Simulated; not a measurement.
# Bands by layer and vacuum level of monolayer C3N4, part 2 of 2

Wanted: the bands by layer, the work function or ionisation potential, and valence spectra of monolayer C3N4.

DFT, r2SCAN, plane-wave PAW, default files, scalar-relativistic.

So far, gap on the k-mesh (eV): step 2 (the crystal that the slab is cut from) 1.82.

### Step 4. Bands by layer (continued)

The intensity has structure finer than the step of the table below, so its rows give means over 1 eV, whole bins alone (the curve runs from -25.4 to 1.43 eV). Peaks (eV: height): N K -7.5: 66.4, -4.0: 59.6, -2.0: 99.4, -0.5: 81.4; N K, E along x -9.4: 51.7, -7.4: 62.1, -2.8: 46.2, -0.5: 120; N K, E along y -9.4: 51.7, -7.4: 62.1, -2.8: 46.2, -0.5: 120; N K, E along z -7.6: 78.5, -6.1: 76.2, -3.9: 150, -2.1: 242; C K -18.3: 46.9, -9.4: 52.0, -7.5: 99.6, -3.9: 75.1.

Shapes are the site's partial DOS without matrix elements, which overweights lines from ligand s bands. Table of intensity by emission energy less the core level's binding energy, zero at the valence-band maximum; means over each step; 7 of 8 lines; values in % of the unpolarised maximum:

```csv
emission energy less the core level's binding energy (eV),N K,"N K, E along x","N K, E along y","N K, E along z",C K,"C K, E along x","C K, E along y"
-24,1.77,2.62,2.62,0.0706,2.66,3.95,3.95
-23,4.89,7.29,7.29,0.0790,7.75,11.6,11.6
-22,3.60,5.36,5.36,0.0891,9.10,13.6,13.6
-21,4.46,6.64,6.64,0.101,15.7,23.5,23.5
-20,4.96,7.39,7.39,0.116,21.8,32.6,32.6
-19,6.01,8.94,8.94,0.135,35.8,53.6,53.6
-18,2.80,4.13,4.13,0.158,37.8,56.6,56.6
-17,1.41,2.02,2.02,0.188,8.44,12.5,12.5
-16,2.03,2.93,2.93,0.229,3.68,5.37,5.37
-15,9.36,13.9,13.9,0.285,9.11,13.5,13.5
-14,23.8,35.6,35.6,0.366,22.7,33.8,33.8
-13,21.0,31.3,31.3,0.492,20.8,30.9,30.9
-12,16.3,24.1,24.1,0.706,19.1,28.1,28.1
-11,21.9,32.4,32.4,1.13,28.2,41.4,41.4
-10,27.5,40.1,40.1,2.34,39.7,57.8,57.8
-9,31.2,39.8,39.8,14.1,44.5,54.9,54.9
-8,48.7,40.4,40.4,65.3,74.0,52.4,52.4
-7,50.3,51.5,51.5,47.8,66.4,58.9,58.9
-6,40.4,28.3,28.3,64.5,37.8,9.65,9.65
-5,37.0,30.4,30.4,50.1,25.3,3.67,3.67
-4,55.7,22.7,22.7,122,59.9,2.01,2.01
-3,40.1,34.7,34.7,50.7,13.5,2.64,2.64
-2,80.7,29.9,29.9,182,5.31,1.96,1.96
-1,51.2,66.3,66.3,21.1,3.65,4.27,4.27
0,41.9,61.5,61.5,2.53,2.21,2.83,2.83
```

Recipe: projected DOS times atomic cross section and asymmetry factor (linear light, 0° from the polarisation), occupied states only, Fermi edge at 300 K, a Lorentzian width of 0.05 eV growing by 0.03 eV per eV of binding energy, and a resolution of 0.6 eV. Each atom is damped by exp[−depth/(λ cos θ)], θ = 45° from the normal, λ from the universal curve. Curves are cut 10 eV under the photon energy, above any shell that the free atom's threshold puts out of reach, or at the lower edge of the window: 25.4 eV at 150 eV, 25.4 eV at 250 eV, 25.4 eV at 1486.7 eV and 25.4 eV at 9251.7 eV. Matrix elements of the solid and inelastic losses aren't modelled, nor non-dipole terms, which matter above 3 keV.

How the area divides among the shells (%):

```csv
shell,150 eV,250 eV,1486.7 eV,9251.7 eV
N 2s,37.0,49.3,73.6,79.6
N 2p,40.8,28.6,5.1,0.7
C 2s,13.4,16.4,20.4,19.6
C 2p,8.9,5.8,0.9,0.1
```

Cross sections used, in Mb an electron:

```csv
shell,150 eV,250 eV,1486.7 eV,9251.7 eV
N 2s,0.12,0.044,5.8e-4,2.6e-6
N 2p,0.053,0.011,2.8e-5,2.1e-8
C 2s,0.084,0.028,3.1e-4,1.3e-6
C 2p,0.024,0.0047,9.8e-6,6.5e-9
```

Regions along c: top from 8.0 to 11.5 Å, middle from 7.0 to 8.0 Å.

States with weight above 0.08 nearest the zero at K of the zone, within the window kept, -6.9 to 6.1 eV (levels that the program groups as degenerate share a row):

```csv
E (eV),"weight, total","weight, top","weight, middle"
-6.53,1.00,0.28,0.44
-4.32,1.00,0.28,0.45
-3.62,1.00,0.10,0.81
-3.44,1.00,0.09,0.82
-1.60,1.00,0.24,0.52
-1.10,1.00,0.08,0.84
2.52,1.00,0.26,0.47
5.16,1.00,0.23,0.54
```

States with weight above 0.08 nearest the zero at Γ of the zone, within the window kept, -6.9 to 6.1 eV (levels that the program groups as degenerate share a row):

```csv
E (eV),"weight, total","weight, top","weight, middle"
-6.77,2.00,0.12,1.77
-3.59,2.00,0.52,0.95
-2.62,1.00,0.25,0.50
0.00,2.00,0.14,1.72
2.11,2.00,0.54,0.91
4.28,1.00,0.38,0.04
5.10,1.00,0.33,0.02
5.40,1.00,0.09,0.04
```

States with weight above 0.08 nearest the zero at M of the zone, within the window kept, -6.9 to 6.1 eV (levels that the program groups as degenerate share a row):

```csv
E (eV),"weight, total","weight, top","weight, middle"
-6.20,1.00,0.28,0.44
-4.42,1.00,0.10,0.80
-3.82,1.00,0.27,0.46
-3.13,1.00,0.09,0.82
-2.11,1.00,0.25,0.50
-0.45,1.00,0.07,0.85
2.90,1.00,0.25,0.50
4.38,1.00,0.25,0.50
```

The largest force component on a free atom is 0.039 eV/Å, a little over the usual target of 0.03 eV/Å.

### Step 5. Density and potential on the grid

The density, the localisation function and the potential are written on the grid, to look at the bonding.

input.yaml

```yaml
crystal:
  lattice:
    - [4.7844338281, 0.0, 0.0]
    - [-2.3922169141, 4.1434412379, 0.0]
    - [0.0, 0.0, 15.0111242401]
  atoms:
    - { symbol: "N", position: [0.8375522202, 0.1624477798, 0.5002165973] }
    - { symbol: "N", position: [0.8375522202, 0.6751044403, 0.5002165973] }
    - { symbol: "N", position: [0.3248955597, 0.1624477798, 0.5002165973] }
    - { symbol: C, position: [0.6873155452, 0.8436577726, 0.5002161948] }
    - { symbol: C, position: [0.1563422274, 0.8436577726, 0.5002161948] }
    - { symbol: C, position: [0.1563422274, 0.3126844548, 0.5002161948] }
    - { symbol: "N", position: [0.3333333333, 0.6666666667, 0.5002190626] }
kpoints:
  mp_grid: { grid: [6, 6, 1] }
scf:
  occupations: { method: fermi_dirac, width: 0.02 }
  n_extra_bands: 8
hamiltonian:
  xc: r2scan
  pseudopotentials: { kind: paw }
output:
  forces: true
  write_density: true
  write_potential: true
  elf: true
  volumetric_format: npy
```

Command:

```sh
dft run input.yaml --threads 2 --pin off --max-ram 4096MiB --backend cpu --events-out ev --progress --plain --runs-dir out
```

Wall time 4.1 s (2 threads of Intel Xeon 6975P-C (Granite Rapids), shared host); peak memory 1.1 GiB; 8 s of CPU time.

ELF in the ca plane at fractional y = 0.162, with atoms of N within 0.2 Å of it. It is the smooth field of the valence electrons, not physical close to the nuclei.

Ten even steps from '0' (0.00) to '9' (0.88), each cell a mean:
```
000000000000000002578786310000000000000000
000000000000000013674167520000000000000000
000000000000000014797688631000000000000000
000000000000000013699998520000000000000000
000000000000000000135542100000000000000000
000000000000000000012211000000000000000000
000000000000000002589996310000000000000000
000000000000000014799898630000000000000000
000000000000000014784168530000000000000000
000000000000000012576576420000000000000000
000000000000000001468875310000000000000000
000000000000000001356654200000000000000000
000000000000000001367775200000000000000000
```
Columns run along c (15.0 Å), rows up along a (4.8 Å). Atoms in or near the plane, at fractional coordinates: N at (0.50, 0.84), N at (0.50, 0.32).

Valence density in the ca plane at fractional y = 0.162, with atoms of N within 0.2 Å of it. It is the smooth field of the valence electrons, not physical close to the nuclei.

Ten steps, logarithmic in the rise over the least value, from '0' (0.0 e/Å³) to '9' (3.7 e/Å³), each cell a mean:
```
000000000000000002468985310000000000000000
000000000000000002479986310000000000000000
000000000000000002479986310000000000000000
000000000000000001357874210000000000000000
000000000000000001234543100000000000000000
000000000000000000134432100000000000000000
000000000000000001356764200000000000000000
000000000000000002479985310000000000000000
000000000000000002479986310000000000000000
000000000000000002479986310000000000000000
000000000000000001367875210000000000000000
000000000000000001357764210000000000000000
000000000000000001357764210000000000000000
```
Columns run along c (15.0 Å), rows up along a (4.8 Å). Atoms in or near the plane, at fractional coordinates: N at (0.50, 0.84), N at (0.50, 0.32).

Electrostatic potential energy in the ca plane at fractional y = 0.162, with atoms of N within 0.2 Å of it. With pseudopotentials it is smooth inside the atoms' cores, unlike the true potential.

Ten even steps from '0' (-26 eV) to '9' (3 eV), each cell a mean:
```
999999999999999999850027999999999999999999
999999999999999999820006999999999999999999
999999999999999999940007999999999999999999
999999999999999999984369999999999999999999
999999999999999999999999999999999999999999
999999999999999999999999999999999999999999
999999999999999999997689999999999999999999
999999999999999999950017999999999999999999
999999999999999999820006999999999999999999
999999999999999999840017999999999999999999
999999999999999999873158999999999999999999
999999999999999999863157999999999999999999
999999999999999999874258999999999999999999
```
Columns run along c (15.0 Å; values clipped at the 3rd and 97th percentile), rows up along a (4.8 Å). Atoms in or near the plane, at fractional coordinates: N at (0.50, 0.84), N at (0.50, 0.32).

### Step 6. Maps in the surface zone

Analysers record intensity over the zone at fixed energy, so the same weights are taken on a square grid of wave vectors.

input.yaml: that of step 5 with these lines changed.

```diff
@@ -23,5 +23,20 @@
   forces: true
-  write_density: true
   write_potential: true
-  elf: true
-  volumetric_format: npy
+  volumetric_format: []
+  eigenstates:
+    kpoints:
+      - [0.2842217, -0.261993, 0.0]
+      - [0.3557995, -0.297782, 0.0]
+      - [0.4273773, -0.3335709, 0.0]
+      - [0.4989552, -0.3693598, 0.0]
+      - [-0.429467, -0.4051487, 0.0]
+      - [-0.3578892, -0.4409376, 0.0]
+      # [... 113 more points ...]
+      - [-0.0715778, 0.0357889, 0.0]
+      - [0.0, 0.0, 0.0]
+    e_range: [-3.0, 1.5]
+    unfold:
+      supercell_matrix: [[1, 0, 0], [0, 1, 0], [0, 0, 1]]
+      layers:
+        axis: 3
+        edges: [0.23316, 0.466321, 0.466691, 0.533309, 0.533679, 0.76684]
```

Elapsed: 34 s, on 2 threads; peak memory 1.3 GiB.

A(k, E = -0.30 eV), top over kx and ky. Zero: valence-band maximum; centre [0, 0, 0]; axes [1, 0, 0], [0, 1, 0].

Ten even steps from '_' (0.008 eV⁻¹) to '@' (0.315 eV⁻¹):
```
##++..____________..==..____________..++##
%%::______________..::..______________::%%
@@..________________..________________..@@
##::______________..::..______________::##
##++..____________..==..____________..++##
%%++::..________..++@@++..________..::++%%
..............::++##==##++::..............
______..::++%%%%++::..::++%%%%++::..______
________..++##::::++@@++::::##++..________
__________::%%::==::..::==::%%::__________
__________..@@::@@......@@::@@..__________
__________::%%::==::..::==::%%::__________
________..++##::::++@@++::::##++..________
______..::++%%%%++::..::++%%%%++::..______
..............::++##==##++::..............
%%++::..________..++@@++..________..::++%%
##++..____________..==..____________..++##
##::______________..::..______________::##
@@..________________..________________..@@
%%::______________..::..______________::%%
##++..____________..==..____________..++##
```
Columns: kx (Å⁻¹) from -0.94 to 0.94; rows upwards: ky (Å⁻¹) from -0.94 to 0.94.

A(k, E = -0.80 eV), top over kx and ky. Zero: valence-band maximum; centre [0, 0, 0]; axes [1, 0, 0], [0, 1, 0].

Ten even steps from '0' (0.007 eV⁻¹) to '9' (0.310 eV⁻¹):
```
000186491000194681000
001921143000341129100
002810033000330018200
001831152000251138100
000168691000196861000
000001210000012100000
000000000000000000000
220000003535300000022
577100011000110001775
112910060000060019211
001820020000020028100
112910060000060019211
577100011000110001775
220000003535300000022
000000000000000000000
000001210000012100000
000168691000196861000
001831152000251138100
002810033000330018200
001921143000341129100
000186491000194681000
```
Columns: kx (Å⁻¹) from -0.94 to 0.94; rows upwards: ky (Å⁻¹) from -0.94 to 0.94.

In the map at -0.30 eV the intensity peaks 0.19 Å⁻¹ from the map's centre (the map runs past the first zone), and 24 % of the points pass 30 % of that peak; the grid step of 0.09 Å⁻¹ is coarse against sharp contours.

### Step 7. Outcome

| Item | Value |
| --- | --- |
| ionisation potential | 4.86 eV |
| electron affinity (Kohn–Sham) | 2.75 eV |

What this shows: The valence top of monolayer C3N4 lies 4.86 eV below the vacuum and the lowest empty level 2.75 eV. The gap on the path is direct at Γ. The scalar-relativistic gap is 0.29 eV wider than in the crystal as given, the usual direction, since the bands that disperse along the stacking narrow in few sheets; relaxation of the sheet may add to it. At 1486.7 eV the valence spectrum has its highest listed peaks within 24.9 eV at 0.5 eV (N 2s), 18.3 eV (N 2s), 19.2 eV (N 2s), 21.2 eV (N 2s) and 23.0 eV (N 2s). The shell named is the one with most of the intensity, cross sections included, not always the one with most states there. The structure comes from a computed Materials Project entry, not from a measurement. The in-plane lattice is the parent's, not this functional's own, and band edges are sensitive to such strain. The affinity uses the Kohn–Sham gap, which is too small, so the true affinity is lower and the true ionisation potential usually higher.

[Logs are printed without paths, hosts, clocks, repeated set-up lines and the standing remarks that a program may print on its own settings, such as how far it seeks lower states.]

[Hosts, paths, dates, database ids (printed as entryN), source tags and the programs' standing remarks are cut or masked in the printed files.]

[Maps of the electrostatic potential energy from the program leave out the sawtooth potential of an applied field or a dipole correction, so their vacuum need not be flat; work functions include it.]
